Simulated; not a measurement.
# Surface bands of Fe(111), 13 layers

Wanted: the surface levels of Fe(111), 13 layers, and its levels against the vacuum.

Method: plane-wave DFT, r2SCAN, built-in PAW.

**What experiment says.**

For Fe (clean (111) face, a compiled value), “Anisotropic work function of elemental crystals” (2019, arxiv:1902.07811) quotes earlier work: work function (clean (111) face, a compiled value) 4.81 eV.

**1. Starting point**

The cell holds 13 atoms: 13 Fe. Its edges and angles: a = 4.059 Å, b = 4.059 Å, c = 27.942 Å, α = 90.0°, β = 90.0°, γ = 60.0°. Vacuum lies along c.

**2. Relaxation**

The structure is relaxed first, because levels and dipoles at a surface follow the positions of the outer atoms.

Input file input.yaml:

```yaml
crystal:
  lattice:
    - [4.058792924, 0.0, 0.0]
    - [2.029396462, 3.5150177809, 0.0]
    - [0.0, 0.0, 27.9419716354]
  atoms:
    - { symbol: Fe, position: [0.0, 0.0, 0.3220960968], spin: 2.5 }
    - { symbol: Fe, position: [0.3333333333, 0.3333333333, 0.3517467473], spin: 2.5 }
    - { symbol: Fe, position: [0.6666666667, 0.6666666667, 0.3813973979], spin: 2.5 }
    - { symbol: Fe, position: [0.0, 0.0, 0.4110480484], spin: 2.5 }
    - { symbol: Fe, position: [0.3333333333, 0.3333333333, 0.4406986989], spin: 2.5 }
    - { symbol: Fe, position: [0.6666666667, 0.6666666667, 0.4703493495], spin: 2.5 }
    - { symbol: Fe, position: [0.0, 0.0, 0.5], spin: 2.5 }
    - { symbol: Fe, position: [0.3333333333, 0.3333333333, 0.5296506505], spin: 2.5 }
    - { symbol: Fe, position: [0.6666666667, 0.6666666667, 0.5593013011], spin: 2.5 }
    - { symbol: Fe, position: [0.0, 0.0, 0.5889519516], spin: 2.5 }
    - { symbol: Fe, position: [0.3333333333, 0.3333333333, 0.6186026021], spin: 2.5 }
    - { symbol: Fe, position: [0.6666666667, 0.6666666667, 0.6482532527], spin: 2.5 }
    - { symbol: Fe, position: [0.0, 0.0, 0.6779039032], spin: 2.5 }
magnetization:
  spin_polarized: true
kpoints:
  mp_grid: { grid: [12, 12, 1] }
hamiltonian:
  xc: r2scan
scf:
  occupations: { method: fermi_dirac, width: 0.1 }
  convergence: { dr2_threshold: 1.0e-08 }
efield:
  axis: 3
  dipole_correction: true
  ramp_position: 0.97
  ramp_width: 0.06
relax:
  f_tol: 0.01
  max_steps: 60
  constraints: [{ sites: [3, 4, 5, 6, 7, 8, 9] }]
output:
  write_potential: true
  write_density: true
  volumetric_format: npy
```

Run with:

```bash
dft run input.yaml --threads 4 --pin off --max-ram 12288MiB --backend cpu --events-out ev --progress --plain --runs-dir out
```

Numbers of over 12 decimals in the logs are rounded to 6 here.

What it wrote:

```text
Engine: dft, aarch64-unknown-linux-gnu
Pseudopotentials: kind: paw
Pseudopotential: Fe, paw, valence charge 16, recommended cutoff 500 eV (meta_gga), Fe.paw
Functional definition: r2SCAN
  parameter k0 = 0.174
  parameter k1 = 0.065
  parameter a1 = 4.9479
  exchange = r2scan_x(k0 = k0, k1 = k1, a1 = a1)
  correlation = r2scan_c
Crystal: 13 atoms, lattice volume = 398.641 Å³
Basis set: ecut = 500 eV, 10211 PW (Γ), exchange–correlation on 120×120×864 points (64 copies of the dense FFT grid, shifted against one another)
Bands: 145, of which v1, the nominal top of the filled ones, is band 104 counted from 1 (103 counted from 0)
Symmetry: 6 space group operations
k-points: 19 of 144 (time reversal used)
Non-local potential: Fe, projectors of the file, l = 0: 3, l = 1: 2, l = 2: 3, l = 3: 1
PAW form: soft (Blöchl's): semilocal exchange-correlation on the pseudo side does not see the compensation charge
PAW frozen core: Fe, regenerated for the run's functional (the file was generated under x = pbe(κ = 0.804, μ = 0.219515), c = pbe(β = 0.066725))
PAW one-centre angular grid: Fe, 590 points (default); XC on 160 Gauss nodes
Initial density: superposition of atomic densities (neutral atoms: chi_scale 0, normalization atom)
Starting moments: Σ|m| = 32.5 μB on 13 of 13 sites
Initial wavefunctions: pseudopotential atomic-orbital guess
Functional: x = r2scan, c = r2scan; τ floored in thin density (d = 2e-4 eV/Å³)
SCF iter   1: F=—  HF=-58305.751754 eV  |F-HF|=—  |Δ(HF+E_count)|=         —  Δρ=5.90e-2 (↑1.97e-2 ↓5.90e-2)  dr2=3.79e1  dr2_τ=1.09e-1  dr2_m=4.78e0  M=34.045 μB ∫|m|=34.742 μB  β_m=1.00  ethr=3.10e-3  p=0.000 e·Å  D=4.00e-13 V/Å  ΔV_dip=-0.00 eV  dr2_dipole=8.44e-9  V_vac-E_F(+/−)=7.78/7.78 eV  ⟨swp⟩=8.8  Hψ=26849  notcnv=0  defer=289
Mixer restart at iter 1: flushing history
efield: sawtooth ramp at fractional position 0.9700 (set: `efield.ramp_position`, or a place that a band, a saddle search or an elastic batch's reference lends), width 0.0600; the density the first Hamiltonian is built on has a dipole p = 0.000 e·Å; the dipole correction subtracts the counter field D = 4.00e-13 V/Å, which shifts the + side's vacuum level by -0.00 eV against the − side's; the planar-averaged density in the ramp window peaks in size at 8.5e-6 e/Å³
preconditioner: auto → LDOS  [metal: Δε(μ)=0.002 eV  Ē_g=7.088 eV  σ=0.100 eV  W_gap=0.01  n_scr=110 (ndim 8)  ℏωp=19.0 eV  f_vac=0.547  D(μ)=14.13/eV (n_scr^D=112)]
spin=Collinear: LDOS preconditioning applied to the charge; magnetization (m = ρ↑ − ρ↓) channel mixes plain (no charge-response kernel on spin).
SCF iter   2: F=—  HF=-58302.417386 eV  |F-HF|=—  |Δ(HF+E_count)|=    3.33e0  Δρ=1.87e-2 (↑1.87e-2 ↓1.39e-2)  dr2=7.39e0  dr2_τ=4.47e-2  dr2_m=6.29e-1  M=34.514 μB ∫|m|=36.556 μB  β_m=1.00  ethr=3.10e-3  p=-0.000 e·Å  D=-5.55e-6 V/Å  ΔV_dip=0.00 eV  dr2_dipole=2.06e-8  V_vac-E_F(+/−)=5.81/5.81 eV  ⟨swp⟩=3.0  Hψ=12008  notcnv=0  defer=567  κ⁻¹=1.0e0(r=1)
SCF iter   3: F=—  HF=-58306.540516 eV  |F-HF|=—  |Δ(HF+E_count)|=    4.12e0  Δρ=5.94e-3 (↑5.94e-3 ↓5.36e-3)  dr2=8.92e-1  dr2_τ=1.70e-2  dr2_m=9.57e-3  M=34.841 μB ∫|m|=37.751 μB  β_m=1.00  ethr=3.10e-3  p=-0.000 e·Å  D=-3.86e-6 V/Å  ΔV_dip=0.00 eV  dr2_dipole=5.54e-9  V_vac-E_F(+/−)=4.52/4.52 eV  ⟨swp⟩=2.7  Hψ=8128  notcnv=0  defer=554  κ⁻¹=1.0e-1(r=2)
SCF iter   4: F=—  HF=-58309.674827 eV  |F-HF|=—  |Δ(HF+E_count)|=    3.13e0  Δρ=4.48e-3 (↑4.48e-3 ↓2.69e-3)  dr2=7.73e-2  dr2_τ=1.11e-3  dr2_m=1.43e-2  M=35.299 μB ∫|m|=38.533 μB  β_m=1.00  ethr=4.29e-4  p=-0.000 e·Å  D=-1.47e-6 V/Å  ΔV_dip=0.00 eV  dr2_dipole=1.05e-9  V_vac-E_F(+/−)=3.89/3.89 eV  ⟨swp⟩=2.9  Hψ=10373  notcnv=0  defer=582  κ⁻¹=8.0e-3(r=3)
SCF iter   5: F=—  HF=-58310.947696 eV  |F-HF|=—  |Δ(HF+E_count)|=         —  Δρ=7.36e-3 (↑7.36e-3 ↓5.81e-3)  dr2=4.73e-2  dr2_τ=2.00e-3  dr2_m=1.45e-1  M=36.272 μB ∫|m|=39.594 μB  β_m=1.00  ethr=3.72e-5  p=-0.000 e·Å  D=-6.43e-7 V/Å  ΔV_dip=0.00 eV  dr2_dipole=3.17e-9  V_vac-E_F(+/−)=3.74/3.74 eV  ⟨swp⟩=2.6  Hψ=10827  notcnv=0  defer=582  κ⁻¹=8.0e-3(r=3)
SCF iter   6: F=—  HF=-58310.801141 eV  |F-HF|=—  |Δ(HF+E_count)|=   1.47e-1  Δρ=3.36e-3 (↑3.36e-3 ↓2.04e-3)  dr2=3.88e-2  dr2_τ=5.40e-4  dr2_m=1.38e-2  M=36.342 μB ∫|m|=39.726 μB  β_m=1.00  ethr=2.27e-5  p=-0.000 e·Å  D=-1.83e-6 V/Å  ΔV_dip=0.00 eV  dr2_dipole=6.91e-11  V_vac-E_F(+/−)=3.76/3.76 eV  ⟨swp⟩=2.1  Hψ=7855  notcnv=0  defer=577  κ⁻¹=1.0e-3(r=4)
SCF iter   7: F=—  HF=-58311.257457 eV  |F-HF|=—  |Δ(HF+E_count)|=   4.56e-1  Δρ=1.22e-3 (↑1.14e-3 ↓1.22e-3)  dr2=8.96e-3  dr2_τ=2.63e-4  dr2_m=6.52e-4  M=36.343 μB ∫|m|=39.819 μB  β_m=1.00  ethr=1.87e-5  p=-0.000 e·Å  D=-1.28e-6 V/Å  ΔV_dip=0.00 eV  dr2_dipole=5.72e-10  V_vac-E_F(+/−)=3.79/3.79 eV  ⟨swp⟩=2.4  Hψ=10539  notcnv=0  defer=580  κ⁻¹=1.2e-4(r=5)
SCF iter   8: F=—  HF=-58311.491486 eV  |F-HF|=—  |Δ(HF+E_count)|=   2.34e-1  Δρ=8.15e-4 (↑7.95e-4 ↓8.15e-4)  dr2=4.59e-3  dr2_τ=1.07e-4  dr2_m=1.85e-4  M=36.295 μB ∫|m|=39.857 μB  β_m=1.00  ethr=4.31e-6  p=-0.000 e·Å  D=-1.22e-6 V/Å  ΔV_dip=0.00 eV  dr2_dipole=1.93e-12  V_vac-E_F(+/−)=3.75/3.75 eV  ⟨swp⟩=2.6  Hψ=11044  notcnv=0  defer=575  κ⁻¹=4.3e-5(r=6)
SCF iter   9: F=—  HF=-58311.604073 eV  |F-HF|=—  |Δ(HF+E_count)|=   1.13e-1  Δρ=3.67e-4 (↑3.24e-4 ↓3.67e-4)  dr2=1.95e-3  dr2_τ=1.11e-5  dr2_m=1.21e-4  M=36.246 μB ∫|m|=39.893 μB  β_m=1.00  ethr=2.21e-6  p=-0.000 e·Å  D=-3.56e-7 V/Å  ΔV_dip=0.00 eV  dr2_dipole=4.34e-12  V_vac-E_F(+/−)=3.72/3.72 eV  ⟨swp⟩=2.9  Hψ=11432  notcnv=0  defer=611  κ⁻¹=1.3e-5(r=7)
SCF iter  10: F=—  HF=-58311.605589 eV  |F-HF|=—  |Δ(HF+E_count)|=   1.52e-3  Δρ=2.46e-4 (↑1.98e-4 ↓2.46e-4)  dr2=3.87e-4  dr2_τ=4.95e-6  dr2_m=3.79e-5  M=36.240 μB ∫|m|=39.902 μB  β_m=1.00  ethr=9.38e-7  p=-0.000 e·Å  D=-8.73e-8 V/Å  ΔV_dip=0.00 eV  dr2_dipole=9.26e-12  V_vac-E_F(+/−)=3.70/3.70 eV  ⟨swp⟩=2.0  Hψ=9730  notcnv=0  defer=611  κ⁻¹=3.0e-6(r=8)
SCF iter  11: F=—  HF=-58311.606144 eV  |F-HF|=—  |Δ(HF+E_count)|=   5.56e-4  Δρ=1.32e-4 (↑1.32e-4 ↓1.22e-4)  dr2=1.03e-4  dr2_τ=1.14e-6  dr2_m=1.84e-5  M=36.246 μB ∫|m|=39.893 μB  β_m=1.00  ethr=1.86e-7  p=0.000 e·Å  D=6.51e-8 V/Å  ΔV_dip=-0.00 eV  dr2_dipole=3.62e-12  V_vac-E_F(+/−)=3.69/3.69 eV  ⟨swp⟩=2.5  Hψ=10082  notcnv=0  defer=611  κ⁻¹=7.5e-6(r=8)
[...]
spin=Collinear: LDOS preconditioning applied to the charge; magnetization (m = ρ↑ − ρ↓) channel mixes plain (no charge-response kernel on spin).
iter 2 met the thresholds in force, and the SCF goes on: an eigenvalue changes by 7.08 meV, over its tolerance of 3.16 meV (output.eigenvalues, Limitations)
SCF iter   2: F=-58311.851675 eV  HF=-58311.851675 eV  |F-HF|=8.66e-10  |Δ(HF+E_count)|=   1.31e-9  Δρ=7.42e-7 (↑1.63e-7 ↓7.42e-7)  dr2=3.81e-9  dr2_τ=2.09e-11  dr2_m=4.18e-10  M=35.951 μB ∫|m|=39.585 μB  β_m=1.00  ethr=1.00e-12  p=0.000 e·Å  D=3.75e-11 V/Å  ΔV_dip=-0.00 eV  dr2_dipole=1.51e-16  V_vac-E_F(+/−)=3.78/3.78 eV  ⟨swp⟩=6.6  Hψ=28979  notcnv=0  κ⁻¹=1.0e0(r=1)
iter 3 met the thresholds in force, and the SCF goes on: an eigenvalue changes by 6.64 meV, over its tolerance of 3.16 meV (output.eigenvalues, Limitations)
SCF iter   3: F=-58311.851675 eV  HF=-58311.851675 eV  |F-HF|=4.58e-10  |Δ(HF+E_count)|=  6.77e-10  Δρ=6.64e-7 (↑1.32e-7 ↓6.64e-7)  dr2=2.70e-9  dr2_τ=1.46e-11  dr2_m=3.75e-10  M=35.951 μB ∫|m|=39.585 μB  β_m=1.00  ethr=1.00e-12  p=0.000 e·Å  D=3.05e-11 V/Å  ΔV_dip=-0.00 eV  dr2_dipole=1.60e-16  V_vac-E_F(+/−)=3.78/3.78 eV  ⟨swp⟩=5.3  Hψ=25495  notcnv=0
Mixer restart at iter 3: flushing history
SCF iter   4: F=-58311.851675 eV  HF=-58311.851675 eV  |F-HF|=2.24e-8  |Δ(HF+E_count)|=   3.01e-9  Δρ=4.90e-7 (↑2.06e-7 ↓4.90e-7)  dr2=2.37e-8  dr2_τ=1.08e-11  dr2_m=1.59e-10  M=35.951 μB ∫|m|=39.585 μB  β_m=1.00  ethr=1.00e-12  p=-0.000 e·Å  D=-5.56e-9 V/Å  ΔV_dip=0.00 eV  dr2_dipole=1.05e-13  V_vac-E_F(+/−)=3.78/3.78 eV  ⟨swp⟩=2.2  Hψ=8539  notcnv=0  κ⁻¹=1.0e0(r=1)
SCF iter   5: F=-58311.851675 eV  HF=-58311.851675 eV  |F-HF|=2.04e-10  |Δ(HF+E_count)|=   1.46e-9  Δρ=2.38e-7 (↑7.18e-8 ↓2.38e-7)  dr2=5.32e-10  dr2_τ=1.67e-12  dr2_m=3.59e-11  M=35.951 μB ∫|m|=39.585 μB  β_m=1.00  ethr=1.00e-12  p=0.000 e·Å  D=1.77e-8 V/Å  ΔV_dip=-0.00 eV  dr2_dipole=1.31e-12  V_vac-E_F(+/−)=3.78/3.78 eV  ⟨swp⟩=2.0  Hψ=7269  notcnv=0  κ⁻¹=6.8e-3(r=2)
SCF iter   6: F=-58311.851675 eV  HF=-58311.851675 eV  |F-HF|=1.07e-8  |Δ(HF+E_count)|=  4.80e-10  Δρ=8.93e-7 (↑6.67e-8 ↓8.93e-7)  dr2=9.67e-9  dr2_τ=2.66e-11  dr2_m=6.87e-10  M=35.951 μB ∫|m|=39.585 μB  ethr=1.00e-12  p=-0.000 e·Å  D=-2.02e-7 V/Å  ΔV_dip=0.00 eV  dr2_dipole=1.41e-9  V_vac-E_F(+/−)=3.78/3.78 eV  ⟨swp⟩=8.4  Hψ=31785  notcnv=0
SCF 6 converged in 6 iterations: F = -58311.851675 eV  dr2 = 9.67e-9
NSCF: frozen V_eff on 19 k-points
the band table was solved once a step of the walk had ended and its energy, with any forces and stress, was formed, with the checks that follow a solve (16073 applications of the Hamiltonian). They found nothing against the state; the energy, forces and stress were not computed again (output.eigenvalues in the input reference)
WARN: The output density's exchange-correlation potential varies sharply where the density is thin. Do not read a vacuum level from v_tot or v_xc, or from such a field of the output density. On a cell that repeats whose density bears no net charge and no dipole along the vacuum's axis use v_es (v_loc + v_h of the components); under efield.dipole_correction with no amplitude use v_es + v_field, which holds any externa [...]
SCF converged after 6 iterations
Stability not checked: this state was not tested for a lower state beside it, because the mixer in use, unlike msr1, does not test its closes by its own steps (another_mixer; see scf.mixing.algorithm and scf.lower_state_search)
an eigenvalue changed by more than its tolerance at an iteration that met the thresholds in force, so the SCF went on 2 times, its first undamped step at iteration 3: the last check found none over its tolerance
Magnetization: 35.9513 μB (121.9757 up, 86.0243 down)
Absolute magnetization: 39.5933 μB (∫|ρ↑−ρ↓|, with the PAW one-centre terms)
Spin contamination: 1.4351 ħ² per cell (⟨S²⟩ above its minimum at these occupations)
Per-site moments (μB) at R_I (Å): [(3.052167, 0.970720), (2.763201, 0.996545), (2.874908, 1.002857), (2.799735, 0.970720), (2.756049, 0.996545), (2.844722, 1.025266), (2.813164, 1.025266), (2.844723, 1.025266), (2.756050, 0.996545), (2.799736, 0.970720), (2.874910, 1.002857), (2.763204, 0.996545), (3.052172, 0.970720)]
Free energy (F): -58311.851675 eV
Harris-Foulkes:  -58311.851675 eV  (|F-HF|=1.07e-8)
Internal energy: -58311.484532 eV  (E = F + TS)
E sigma→0 (E₀):  -58311.668104 eV
Entropy (-TS):   -0.367142 eV (-28.242 meV/atom)
Fermi energy:    4.597178 eV
Dipole field:    D = 0.000036 V/Å  (p = 0.000078 e·Å, saw-weighted, corrected)
Work function:   Φ+ = 3.7840 eV   Φ− = 3.7850 eV
Levels:          The Fermi level and band energies are counted from a zero that moves with the ramp; work functions are not
--- Per-component energies (eV) ---
  E_band       = -5932.671154
  E_kinetic    = 4525.094029
  E_local      = -515264.194989  (includes V_loc(G=0)·N_el)
  E_nonlocal   = 2919.435991
  E_hartree    = 254051.748860
  E_xc         = -1458.432104
  E_vxc        = -2166.605037  (∫ρ·V_xc dr)
  E_paw        = -17943.034071  (= ΣΔE_a)
  E_vpaw       = -4207.065523  (= ΣTr[D̂ρ^β])
  E_aug_tail   = 0.003363  (compensation charges beyond the density's cutoff)
  E_vtau       = 157.133301  (kinetic-family band-sum trace: ∫τ·v_τ [+ j·A + Jᵃ·Aᵃ] dr)
  E_efield     = 0.000000  (sawtooth field / dipole correction)
  E_vefield    = 0.000000  (∫n·V_field dr)
  E_ewald      = 214861.657563
  E_core_change = -3.763174  (= ΣΔE_core)
  E_smearing   = -0.367142  (= −TS)
  E_closure    = -0.000000  (closes the sum)
  Σ components = -58311.851675   (vs F -58311.851675, Δ=0.00e0)
--- Forces (eV/Å), atoms counted from 1 ---
  atom   1  Fe     0.00000000     0.00000000     0.00023260
  atom   2  Fe     0.00000000     0.00000000    -0.00115647
  atom   3  Fe    -0.00000000     0.00000000     0.00079406
  atom   4  Fe     0.00000000     0.00000000     0.01479637
  atom   5  Fe     0.00000000     0.00000000     0.17412338
  atom   6  Fe     0.00000000    -0.00000000    -0.03003512
  atom   7  Fe    -0.00000000    -0.00000000    -0.00000288
  atom   8  Fe     0.00000000     0.00000000     0.03003140
  atom   9  Fe    -0.00000000    -0.00000000    -0.17413080
  atom  10  Fe     0.00000000    -0.00000000    -0.01480446
  atom  11  Fe     0.00000000    -0.00000000    -0.00079863
  atom  12  Fe     0.00000000    -0.00000000     0.00115243
  atom  13  Fe     0.00000000    -0.00000000    -0.00022244
  max |Σ_I F_I| component: 2.06e-5 eV/Å
--- Band table (eV; the first three rows and the last of 38) ---
  k-point 0 ↑: bands = [... 100 lower, 2.6389, 2.6495, 2.6495, 2.7367, 2.7367, 2.8166, 2.8166, 2.8346, ... 37 higher]
  k-point 1 ↑: bands = [... 100 lower, 2.6393, 2.6411, 2.6711, 2.7413, 2.7669, 2.8140, 2.8221, 2.8344, ... 37 higher]
  k-point 2 ↑: bands = [... 100 lower, 2.5967, 2.6369, 2.6833, 2.7446, 2.7830, 2.7904, 2.8175, 2.8192, ... 37 higher]
  k-point 18 ↓: bands = [... 100 lower, 6.3367, 6.4389, 6.4600, 6.6114, 6.6114, 6.6940, 6.7864, 6.7864, ... 37 higher]
--- Relaxed structure (5 steps of the walk, 5 accepted, 0 SCFs on fresh bases) ---
  F+E_penalty+E_count = -58311.85167472 eV   max|allowed force component| = 1.158e-3 eV/Å
  atoms:
    - { symbol: Fe, position: [4.176549428116633e-18, 0, 0.326828] }
    - { symbol: Fe, position: [0.333333, 0.333333, 0.354239] }
    - { symbol: Fe, position: [0.666667, 0.666667, 0.377413] }
    - { symbol: Fe, position: [0.0, 0.0, 0.411048] }
    - { symbol: Fe, position: [0.333333, 0.333333, 0.440699] }
    - { symbol: Fe, position: [0.666667, 0.666667, 0.470349] }
    - { symbol: Fe, position: [0.0, 0.0, 0.5] }
    - { symbol: Fe, position: [0.333333, 0.333333, 0.5296506505] }
    - { symbol: Fe, position: [0.666667, 0.666667, 0.559301] }
    - { symbol: Fe, position: [0.0, 0.0, 0.5889519516] }
    - { symbol: Fe, position: [0.333333, 0.333333, 0.622587] }
    - { symbol: Fe, position: [0.666667, 0.666667, 0.645761] }
    - { symbol: Fe, position: [-4.176549389783795e-18, 0, 0.673172] }
```

Elapsed: 21 min, on 4 threads of Arm Neoverse V2, shared host; peak memory 4.2 GiB; 82 min of CPU time.

The steps of the relaxation:

| step | energy less that of the first step (eV) | largest force component (eV/Å) |
| --- | --- | --- |
| 1 | 0.0000 | 0.9728 |
| 2 | -0.1760 | 0.5488 |
| 3 | -0.2426 | 0.1363 |
| 4 | -0.2451 | 0.0189 |
| 5 | -0.2452 | 0.0012 |

The run keeps the 6 symmetry operations that it works with, so distortions that break them were not tested.

The atoms that moved most (Å):

| atom | dx | dy | dz | length |
| --- | --- | --- | --- | --- |
| Fe1 | 0.000 | 0.000 | 0.132 | 0.132 |
| Fe13 | 0.000 | 0.000 | -0.132 | 0.132 |
| Fe11 | 0.000 | 0.000 | 0.111 | 0.111 |
| Fe3 | 0.000 | 0.000 | -0.111 | 0.111 |
| Fe2 | 0.000 | 0.000 | 0.070 | 0.070 |
| Fe12 | 0.000 | 0.000 | -0.070 | 0.070 |

This step gave:

```
energy at zero smearing   : -58311.6681 eV
total moment              : 35.95 μB
work function, upper face : 3.784 eV
```

Site moment by atom:

| atom | site moment (μB) |
| --- | --- |
| Fe1 | 3.05 |
| Fe2 | 2.76 |
| Fe3 | 2.87 |
| Fe4 | 2.80 |
| Fe5 | 2.76 |
| Fe6 | 2.84 |
| Fe7 | 2.81 |
| Fe8 | 2.84 |
| Fe9 | 2.76 |
| Fe10 | 2.80 |
| Fe11 | 2.87 |
| Fe12 | 2.76 |
| Fe13 | 3.05 |

The relaxation took 5 steps and lowered the energy by 0.25 eV; the largest force on the free atoms ends at 0.0012 eV/Å.

The work function of the upper face is 3.78 eV.

(Part 1 of 3 ends here.)

[Logs are printed without paths, hosts, clocks, repeated set-up lines and the standing remarks that a program may print on its own settings, such as how far it seeks lower states.]

[Hosts, paths, dates, database ids (printed as entryN), source tags and the programs' standing remarks are cut or masked in the printed files.]

[Maps of the electrostatic potential energy from the program leave out the sawtooth potential of an applied field or a dipole correction, so their vacuum need not be flat; planar profiles and work functions include it.]
